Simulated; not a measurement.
# Magnetic state of MnRh from several starts

Does MnRh prefer parallel or opposed moments?

Calculated with an electronic-structure code; PBEsol; plane-wave spin-polarised DFT, collinear, default PAW files, self-consistent single point.

### Step 1. Starting point

The structure is cubic, space group Pm-3m (No. 221). Conventional cell: a = 3.044 Å, b = 3.044 Å, c = 3.044 Å, α = 90.00°, β = 90.00°, γ = 90.00°. Mn has 8 Rh at 2.64 Å nearest. Nearest to Rh lie 8 Mn at 2.64 Å. Farther neighbours are not listed.

### Step 2. Order 1, typed as ferro +

The first start has every moment pointing the same way.

Input file input.yaml:

```yaml
crystal:
  lattice:
    - [3.044, 0.0, 0.0]
    - [0.0, 3.044, 0.0]
    - [0.0, 0.0, 3.044]
  atoms:
    - { symbol: Mn, position: [0.0, 0.0, 0.0], spin: 3.5 }
    - { symbol: Rh, position: [0.5, 0.5, 0.5] }
magnetization:
  spin_polarized: true
kpoints:
  mp_grid: { grid: [12, 12, 12] }
hamiltonian:
  xc: pbesol
scf:
  occupations: { method: fermi_dirac, width: 0.1 }
  lower_state_search: "off"
checkpoint:
  write: ground.run
  compress: false
  write_wavefunctions: false
  write_every: 100000
```

Command:

```console
dft run input.yaml --threads 2 --pin off --max-ram 5120MiB --backend cpu --events-out ev --progress --plain --runs-dir out
```

Numbers of over 12 decimals in the logs are rounded to 6 here.

The program printed:

```text
Engine: dft, aarch64-unknown-linux-gnu
Pseudopotentials: kind: paw
Pseudopotential: Mn, paw, valence charge 15, recommended cutoff 420 eV (normal), Mn.paw
Pseudopotential: Rh, paw, valence charge 17, recommended cutoff 420 eV (normal), Rh.paw
Functional definition: PBEsol
  exchange = pbesol_x
  correlation = pbesol_c
Crystal: 2 atoms, lattice volume = 28.206 Å³
Basis set: ecut = 420 eV, 515 PW (Γ)
Bands: 22, of which v1, the nominal top of the filled ones, is band 16 counted from 1 (15 counted from 0)
Symmetry: 48 space group operations
Space group: Pm-3m (ITA 221), of the structure as read, at distance tolerance 3.0e-5 Å
Magnetic group: BNS 221.92 (UNI 1594), of the structure as read, at distance tolerance 3.0e-5 Å
k-points: 84 of 1728
Non-local potential: Mn, projectors of the file, l = 0: 3, l = 1: 2, l = 2: 3, l = 3: 1
Non-local potential: Rh, projectors of the file, l = 0: 3, l = 1: 2, l = 2: 2, l = 3: 1
PAW form: soft (Blöchl's): semilocal exchange-correlation on the pseudo side does not see the compensation charge
PAW frozen core: Mn, regenerated for the run's functional, and the local potential with it (the file was generated under x = pbe(κ = 0.804, μ = 0.219515), c = pbe(β = 0.066725))
PAW frozen core: Rh, regenerated for the run's functional, and the local potential with it (the file was generated under x = pbe(κ = 0.804, μ = 0.219515), c = pbe(β = 0.066725))
PAW one-centre angular grid: Mn, 590 points (default); XC on 64 Gauss nodes
PAW one-centre angular grid: Rh, 590 points (default); XC on 64 Gauss nodes
Initial density: superposition of atomic densities (chi_scale 0.1, normalization cell)
Starting moments: Σ|m| = 3.5 μB on 1 of 2 sites
Initial wavefunctions: pseudopotential atomic-orbital guess
Functional: x = pbesol(κ = 0.804, μ = 0.123457), c = pbesol(β = 0.046)
SCF iter   1: F=—  HF=-10209.100211 eV  |F-HF|=—  |Δ(HF+E_count)|=         —  Δρ=1.25e-1 (↑8.10e-2 ↓1.25e-1)  dr2=1.71e1  dr2_m=1.77e-1  M=3.280 μB ∫|m|=3.296 μB  β_m=0.30  ethr=3.10e-3  ⟨swp⟩=4.3  Hψ=13540  notcnv=0
preconditioner: auto → none  [metal: Δε(μ)=0.009 eV  Ē_g=7.336 eV  σ=0.100 eV  W_gap=0.02  n_scr=6 (ndim 8)  ℏωp=28.0 eV  f_vac=0.000  D(μ)=2.73/eV (n_scr^D=32)  sad-step TF]
SCF iter   2: F=—  HF=-10207.935013 eV  |F-HF|=—  |Δ(HF+E_count)|=    1.17e0  Δρ=5.83e-2 (↑5.77e-2 ↓5.83e-2)  dr2=3.01e0  dr2_m=1.05e-1  M=3.872 μB ∫|m|=3.890 μB  β_m=0.30  ethr=3.10e-3  ⟨swp⟩=3.0  Hψ=8319  notcnv=0
SCF iter   3: F=—  HF=-10207.577592 eV  |F-HF|=—  |Δ(HF+E_count)|=   3.57e-1  Δρ=2.89e-2 (↑2.89e-2 ↓2.80e-2)  dr2=2.29e-1  dr2_m=1.60e-1  M=3.989 μB ∫|m|=4.008 μB  β_m=0.30  ethr=3.10e-3  ⟨swp⟩=2.7  Hψ=7435  notcnv=0  defer=1
SCF iter   4: F=—  HF=-10207.582137 eV  |F-HF|=—  |Δ(HF+E_count)|=   4.54e-3  Δρ=2.09e-2 (↑2.09e-2 ↓2.05e-2)  dr2=1.09e-2  dr2_m=1.03e-1  M=4.038 μB ∫|m|=4.062 μB  β_m=0.30  ethr=7.17e-4  ⟨swp⟩=2.0  Hψ=5156  notcnv=0  defer=1
Mixer restart at iter 4: flushing history
spin-set hold released at iteration 4 (the charge has settled, or the pull on large starting moments outlasts its swing): the magnetisation degrees of freedom join the quasi-Newton model from the next iteration; the mixer history was flushed
SCF iter   5: F=—  HF=-10207.599571 eV  |F-HF|=—  |Δ(HF+E_count)|=   1.74e-2  Δρ=1.59e-2 (↑1.59e-2 ↓1.56e-2)  dr2=4.96e-3  dr2_m=6.08e-2  M=4.053 μB ∫|m|=4.083 μB  β_m=0.65  ethr=3.40e-5  ⟨swp⟩=1.6  Hψ=4631  notcnv=0  defer=1
SCF iter   6: F=—  HF=-10207.678942 eV  |F-HF|=—  |Δ(HF+E_count)|=   7.94e-2  Δρ=1.99e-2 (↑1.96e-2 ↓1.99e-2)  dr2=5.83e-1  dr2_m=6.58e-4  M=4.090 μB ∫|m|=4.133 μB  β_m=0.38  ethr=1.55e-5  ⟨swp⟩=2.1  Hψ=7416  notcnv=0  defer=1  recentre
SCF iter   7: F=—  HF=-10207.624119 eV  |F-HF|=—  |Δ(HF+E_count)|=   5.48e-2  Δρ=1.42e-3 (↑1.33e-3 ↓1.42e-3)  dr2=9.45e-4  dr2_m=1.54e-4  M=4.091 μB ∫|m|=4.138 μB  β_m=0.50  ethr=1.55e-5  ⟨swp⟩=2.0  Hψ=8071  notcnv=0  defer=12
SCF iter   8: F=—  HF=-10207.624093 eV  |F-HF|=—  |Δ(HF+E_count)|=   2.61e-5  Δρ=8.55e-4 (↑4.56e-4 ↓8.55e-4)  dr2=2.26e-4  dr2_m=6.44e-5  M=4.089 μB ∫|m|=4.138 μB  β_m=0.64  ethr=2.95e-6  ⟨swp⟩=1.7  Hψ=5266  notcnv=0  defer=12
SCF iter   9: F=—  HF=-10207.624141 eV  |F-HF|=—  |Δ(HF+E_count)|=   4.81e-5  Δρ=4.38e-4 (↑4.38e-4 ↓2.92e-4)  dr2=7.23e-5  dr2_m=1.64e-5  M=4.090 μB ∫|m|=4.140 μB  β_m=0.59  ethr=7.07e-7  ⟨swp⟩=2.4  Hψ=5779  notcnv=0  defer=12
SCF iter  10: F=—  HF=-10207.624137 eV  |F-HF|=—  |Δ(HF+E_count)|=   4.15e-6  Δρ=1.98e-4 (↑1.25e-4 ↓1.98e-4)  dr2=8.30e-6  dr2_m=5.62e-6  M=4.089 μB ∫|m|=4.140 μB  β_m=0.69  ethr=2.26e-7  ⟨swp⟩=2.2  Hψ=5204  notcnv=0  defer=12
SCF iter  11: F=—  HF=-10207.624138 eV  |F-HF|=—  |Δ(HF+E_count)|=   1.37e-6  Δρ=4.84e-5 (↑4.84e-5 ↓9.12e-6)  dr2=6.27e-7  dr2_m=1.98e-7  M=4.089 μB ∫|m|=4.140 μB  β_m=0.84  ethr=2.59e-8  ⟨swp⟩=1.5  Hψ=4548  notcnv=0  defer=12
SCF iter  12: F=-10207.624138 eV  HF=-10207.624138 eV  |F-HF|=7.27e-8  |Δ(HF+E_count)|=   4.80e-8  Δρ=1.04e-5 (↑1.04e-5 ↓7.74e-6)  dr2=8.71e-8  dr2_m=5.63e-9  M=4.089 μB ∫|m|=4.140 μB  ethr=3.13e-10  ⟨swp⟩=1.7  Hψ=8386  notcnv=0
SCF 1 converged in 12 iterations: F = -10207.624138 eV  dr2 = 8.71e-8
  greatest PAW one-centre occupation: 1.001 electrons in one spin orbital (limit 2), on the Mn atom at site 0 (counted from 0), in its partial waves of l = 1
SCF converged after 12 iterations
Magnetization: 4.0894 μB (18.0447 up, 13.9553 down)
Absolute magnetization: 4.1396 μB (∫|ρ↑−ρ↓|, with the PAW one-centre terms)
Spin contamination: 0.1148 ħ² per cell (⟨S²⟩ above its minimum at these occupations)
Per-site moments (μB) at R_I (Å): [(3.463317, 1.087425), (0.517698, 1.087425)]
Free energy (F): -10207.624138 eV
Harris-Foulkes:  -10207.624138 eV  (|F-HF|=7.27e-8)
Internal energy: -10207.571937 eV  (E = F + TS)
E sigma→0 (E₀):  -10207.598037 eV
Entropy (-TS):   -0.052201 eV (-26.101 meV/atom)
Fermi energy:    18.196697 eV
--- Per-component energies (eV) ---
  E_band       = -336.200773
  E_kinetic    = 873.706477
  E_local      = -3460.465419  (includes V_loc(G=0)·N_el)
  E_nonlocal   = 604.039449
  E_hartree    = 1319.788883
  E_xc         = -332.034847
  E_vxc        = -421.111618  (∫ρ·V_xc dr)
  E_paw        = -4796.282983  (= ΣΔE_a)
  E_vpaw       = -571.947644  (= ΣTr[D̂ρ^β])
  E_aug_tail   = 0.000819  (compensation charges beyond the density's cutoff)
  E_ewald      = -4416.770166
  E_core_change = 0.445850  (= ΣΔE_core)
  E_smearing   = -0.052201  (= −TS)
  E_closure    = 0.000000  (closes the sum)
  Σ components = -10207.624138   (vs F -10207.624138, Δ=0.00e0)
```

The job ended after 4.5 s (2 threads of Arm Neoverse V1, shared host; peak memory 0.34 GiB; 8 s of CPU time).

In the SCF lines HF is the Harris–Foulkes energy and dr2 the Hartree energy of the density residual, in eV; the loop may stop once dr2 is under the threshold and the program's other checks hold. Hψ counts applications of the Hamiltonian.

Site moment by atom:

```
atom  site moment (μB)
 Mn1              3.46
 Rh2              0.52
```

The run ends ferromagnetic, with moments up to 3.46 μB.

### Step 3. Order 2, typed as antiferro q=(1/2,1/2,1/2) +−

Wavevectors q are in fractions of the reciprocal vectors of the first cell as typed.

Opposed moments come next; the k mesh has the same density, so that energies compare.

This order needs a doubled cell of 4 atoms.

input.yaml, the sections that differ from step 2:

```yaml
crystal:
  lattice:
    - [6.088, 0.0, 0.0]
    - [3.044, 3.044, 0.0]
    - [3.044, 0.0, 3.044]
  atoms:
    - { symbol: Mn, position: [0.0, 0.0, 0.0], spin: 3.5 }
    - { symbol: Mn, position: [0.5, 0.0, 0.0], spin: -3.5 }
    - { symbol: Rh, position: [0.75, 0.5, 0.5] }
    - { symbol: Rh, position: [0.25, 0.5, 0.5] }
kpoints:
  mp_grid: { grid: [6, 12, 12] }
# magnetization, hamiltonian, scf, checkpoint: as in step 2
```

The program printed:

```text
[...]
Crystal: 4 atoms, lattice volume = 56.411 Å³
Basis set: ecut = 420 eV, 1067 PW (Γ)
Bands: 43, of which v1, the nominal top of the filled ones, is band 32 counted from 1 (31 counted from 0)
Symmetry: 48 space group operations
[...]
k-points: 44 of 864
[...]
Starting moments: Σ|m| = 7 μB on 2 of 4 sites
Starting magnetic order: antiferromagnet; a translation exchanges its spin sublattices: spin-degenerate at every k-point
[...]
the translation (0.5, 0, 0) carries every atom to within crystal.symmetry.tolerance of an atom of its element with the starting moment reversed, but both spin channels are solved: the dense FFT box has an odd point count along it
SCF iter   1: F=—  HF=-20418.295059 eV  |F-HF|=—  |Δ(HF+E_count)|=         —  Δρ=1.06e-1 (↑1.06e-1 ↓1.06e-1)  dr2=3.50e1  dr2_m=2.91e-1  M=0.000 μB ∫|m|=6.003 μB  β_m=0.30  ethr=3.10e-3  ⟨swp⟩=5.2  Hψ=12001  notcnv=0  defer=30
[...]
spin=Collinear: Kerker preconditioning applied to the charge; magnetization (m = ρ↑ − ρ↓) channel mixes plain (no charge-response kernel on spin).
SCF iter   2: F=—  HF=-20415.911039 eV  |F-HF|=—  |Δ(HF+E_count)|=    2.38e0  Δρ=5.96e-2 (↑5.96e-2 ↓5.96e-2)  dr2=7.37e0  dr2_m=2.64e-2  M=0.000 μB ∫|m|=6.875 μB  β_m=0.30  ethr=3.10e-3  ⟨swp⟩=3.0  Hψ=8064  notcnv=0  defer=78
[...]
SCF iter  12: F=-20415.126314 eV  HF=-20415.126314 eV  |F-HF|=8.11e-9  |Δ(HF+E_count)|=   4.56e-8  Δρ=5.40e-6 (↑4.70e-6 ↓5.40e-6)  dr2=2.95e-8  dr2_m=1.48e-9  M=-0.000 μB ∫|m|=7.401 μB  ethr=1.56e-10  ⟨swp⟩=2.7  Hψ=7710  notcnv=0
SCF 1 converged in 12 iterations: F = -20415.126314 eV  dr2 = 2.95e-8
[...]
SCF converged after 12 iterations
Magnetization: -0.0000 μB (32.0000 up, 32.0000 down)
Absolute magnetization: 7.4192 μB (∫|ρ↑−ρ↓|, with the PAW one-centre terms)
[...]
Per-site moments (μB) at R_I (Å): [(3.492251, 1.087425), (-3.492250, 1.087425), (-3.396253473079805e-6, 1.087425), (-3.396253473081901e-6, 1.087425)]
Free energy (F): -20415.126314 eV
[...]
Internal energy: -20414.963771 eV  (E = F + TS)
E sigma→0 (E₀):  -20415.045042 eV
Entropy (-TS):   -0.162543 eV (-40.636 meV/atom)
Fermi energy:    18.159643 eV
[...]
```

Elapsed: 6.4 s, on 2 threads; peak memory 0.45 GiB.

Site moment by atom:

```csv
atom,site moment (μB)
Mn1,3.49
Mn2,-3.49
Rh3,0.00
Rh4,0.00
```

The run ends antiferromagnetic, with moments up to 3.49 μB, 30.5 meV an atom above the first run in free energy.

### Step 4. Order 3, typed as antiferro q=(0,0,1/2) +−

A self-consistent run from these starting moments shows which magnetic state they lead to.

This order needs a doubled cell of 4 atoms.

This run holds the same structure in another cell (a 6.088 → 3.044 Å, b 4.305 → 3.044 Å, c 4.305 → 6.088 Å, α 60.0 → 90.0°, β 45.0 → 90.0°, γ 45.0 → 90.0°).

input.yaml, the sections that differ from step 3:

```yaml
crystal:
  lattice:
    - [3.044, 0.0, 0.0]
    - [0.0, 3.044, 0.0]
    - [0.0, 0.0, 6.088]
  atoms:
    - { symbol: Mn, position: [0.0, 0.0, 0.0], spin: 3.5 }
    - { symbol: Mn, position: [0.0, 0.0, 0.5], spin: -3.5 }
    - { symbol: Rh, position: [0.5, 0.5, 0.25] }
    - { symbol: Rh, position: [0.5, 0.5, 0.75] }
kpoints:
  mp_grid: { grid: [12, 12, 6] }
# magnetization, hamiltonian, scf, checkpoint: as in step 3
```

The program printed:

```text
[...]
Crystal: 4 atoms, lattice volume = 56.411 Å³
Basis set: ecut = 420 eV, 1069 PW (Γ)
Bands: 43, of which v1, the nominal top of the filled ones, is band 32 counted from 1 (31 counted from 0)
Symmetry: 16 space group operations
[...]
k-points: 112 of 864
[...]
Starting moments: Σ|m| = 7 μB on 2 of 4 sites
[...]
Absolute magnetization: 7.5896 μB (∫|ρ↑−ρ↓|, with the PAW one-centre terms)
[...]
Per-site moments (μB) at R_I (Å): [(3.518460, 1.087425), (-3.518457, 1.087425), (6.148744418170962e-6, 1.087425), (6.148744418408387e-6, 1.087425)]
Free energy (F): -20415.071954 eV
[...]
Internal energy: -20414.908629 eV  (E = F + TS)
E sigma→0 (E₀):  -20414.990292 eV
Entropy (-TS):   -0.163325 eV (-40.831 meV/atom)
Fermi energy:    18.145230 eV
[...]
[key lines of the parts left out:]
SCF converged after 12 iterations
Magnetization: 0.0000 μB (32.0000 up, 32.0000 down)
```

Elapsed: 19 s, on 2 threads; peak memory 0.61 GiB; 38 s of CPU time.

Site moment by atom:

| atom | site moment (μB) |
| --- | --- |
| Mn1 | 3.52 |
| Mn2 | -3.52 |
| Rh3 | 0.00 |
| Rh4 | 0.00 |

The run ends antiferromagnetic, with moments up to 3.52 μB, 44.1 meV an atom above the first run in free energy.

### Step 5. Run 4 (antiferro q=(0,1/2,1/2) +−)

The density is converged from the given moments; the state reached depends on that start.

This order needs a doubled cell of 4 atoms.

This run holds the same structure in another cell (b 3.044 → 6.088 Å, c 6.088 → 4.305 Å, α 90.0 → 45.0°).

input.yaml, the sections that differ from step 4:

```yaml
crystal:
  lattice:
    - [3.044, 0.0, 0.0]
    - [0.0, 6.088, 0.0]
    - [0.0, 3.044, 3.044]
  atoms:
    - { symbol: Mn, position: [0.0, 0.0, 0.0], spin: 3.5 }
    - { symbol: Mn, position: [0.0, 0.5, 0.0], spin: -3.5 }
    - { symbol: Rh, position: [0.5, 0.0, 0.5] }
    - { symbol: Rh, position: [0.5, 0.5, 0.5] }
kpoints:
  mp_grid: { grid: [12, 6, 12] }
# magnetization, hamiltonian, scf, checkpoint: as in step 4
```

The program printed:

```text
[...]
Crystal: 4 atoms, lattice volume = 56.411 Å³
Basis set: ecut = 420 eV, 1067 PW (Γ)
Bands: 43, of which v1, the nominal top of the filled ones, is band 32 counted from 1 (31 counted from 0)
Symmetry: 16 space group operations
[...]
k-points: 112 of 864
[...]
Starting moments: Σ|m| = 7 μB on 2 of 4 sites
[...]
Absolute magnetization: 7.6958 μB (∫|ρ↑−ρ↓|, with the PAW one-centre terms)
[...]
Per-site moments (μB) at R_I (Å): [(3.534331, 1.087425), (-3.534328, 1.087425), (6.263787578942333e-7, 1.087425), (6.263787572025314e-7, 1.087425)]
Free energy (F): -20415.252120 eV
[...]
Internal energy: -20415.117551 eV  (E = F + TS)
E sigma→0 (E₀):  -20415.184835 eV
Entropy (-TS):   -0.134568 eV (-33.642 meV/atom)
Fermi energy:    18.276883 eV
[...]
[key lines of the parts left out:]
SCF converged after 12 iterations
Magnetization: 0.0000 μB (32.0000 up, 32.0000 down)
```

Elapsed: 18 s, on 2 threads; peak memory 0.61 GiB.

The run ends antiferromagnetic, with moments up to 3.53 μB, 0.961 meV an atom below the first run in free energy.

### Step 6. Ranking

Lowest of the starts tried; no proof of the ground state. Ranking, by row:

| typed order | final state | order kept | energy over the lowest (meV an atom) | energy (meV a magnetic atom) | largest moment (μB) | net moment (μB a cell) | atoms |
| --- | --- | --- | --- | --- | --- | --- | --- |
| antiferro q=(0,1/2,1/2) +- | antiferromagnetic | yes | 0 | 0 | 3.534 | 0 | 4 |
| ferro + | ferromagnetic | yes | 0.961 | 1.922 | 3.463 | 4.089 | 2 |
| antiferro q=(1/2,1/2,1/2) +- | antiferromagnetic | yes | 31.45 | 62.9 | 3.492 | 0 | 4 |
| antiferro q=(0,0,1/2) +- | antiferromagnetic | yes | 45.04 | 90.08 | 3.518 | 0 | 4 |

### Step 7. Check by the couplings

Couplings from a run on the lowest state (constrained moments), for some of the shells:

```
 pair  distance (Å)  mean J (meV)  range within the shell (meV)
Mn–Mn          3.04         -3.29                           3.8
Mn–Mn          4.30         0.846                          0.46
Mn–Mn          5.27          5.00                             0
Mn–Mn          6.09         -3.79                           2.6
Mn–Mn          6.81         0.167                          0.52
Mn–Mn          7.46         0.279                          0.50
Mn–Mn          8.61       -0.0495                         0.020
Mn–Mn          9.13         0.109                          0.77
```

With E = −Σ J e·e over ordered pairs, summed pair by pair out to 10.54 Å, the orders cost (meV a magnetic atom):

```csv
typed order,self-consistent,from the couplings
"antiferro q=(0,1/2,1/2) +-",0.0,0.0
ferro +,1.9,-14.8
"antiferro q=(1/2,1/2,1/2) +-",62.9,42.0
"antiferro q=(0,0,1/2) +-",90.1,92.8
```

### Step 8. Outcome

- lowest state found: antiferromagnetic (typed antiferro q=(0,1/2,1/2) +−)
- largest site moment in that state: 3.53 μB
- net moment a cell in that state: 0 μB
- next state: ferromagnetic, 1.92 meV a magnetic atom higher

**Reading.** Of the runs that finished, the antiferromagnetic state from the start «antiferro q=(0,1/2,1/2) +−» lies lowest, with moments up to 3.53 μB, 1.9 meV a magnetic atom below the next, a ferromagnetic state. The two lowest states lie so close that the mesh, the functional or spin–orbit coupling could swap them. The moments on Mn change by no more than 3 % between the orders, so they keep their size. A coupling run on the lowest state with moments reads a negative rotation (-59 meV a cell at q = (-0.50, 0.00, 0.29) of its cell, a point of a coarse mesh), so another order, collinear or not, may lie lower; for orders in the ranking the self-consistent energies outweigh this reading. The couplings rank the orders otherwise than the self-consistent runs; why was not tested. The smearing matters: by the energies extrapolated to zero width, «ferro +» would come first. These are free energies at a smearing of 0.1 eV.

What this leaves open: Only free energies at a smearing of 0.1 eV are compared; with states at the Fermi level the differences shift at zero width. Only the starts of this study were tried; further patterns, canted and longer-period orders are not in the ranking. The cell is a database entry; whether it is the phase that this substance takes at low temperature was not checked, so the results belong to this structure alone. The program's own search for lower states was off in the run that this rests on.

[Logs and program files are shortened in this print: banners, set-up blocks, solver, clock and traceback lines can be left out without a mark of their own.]

[Logs are printed without paths, hosts, clocks, repeated set-up lines and the standing remarks that a program may print on its own settings, such as how far it seeks lower states.]

[Hosts, paths, dates, database ids (printed as entryN), source tags and the programs' standing remarks are cut or masked in the printed files.]

[Where a cell is said to come from a database of computed structures, the database is the Materials Project.]
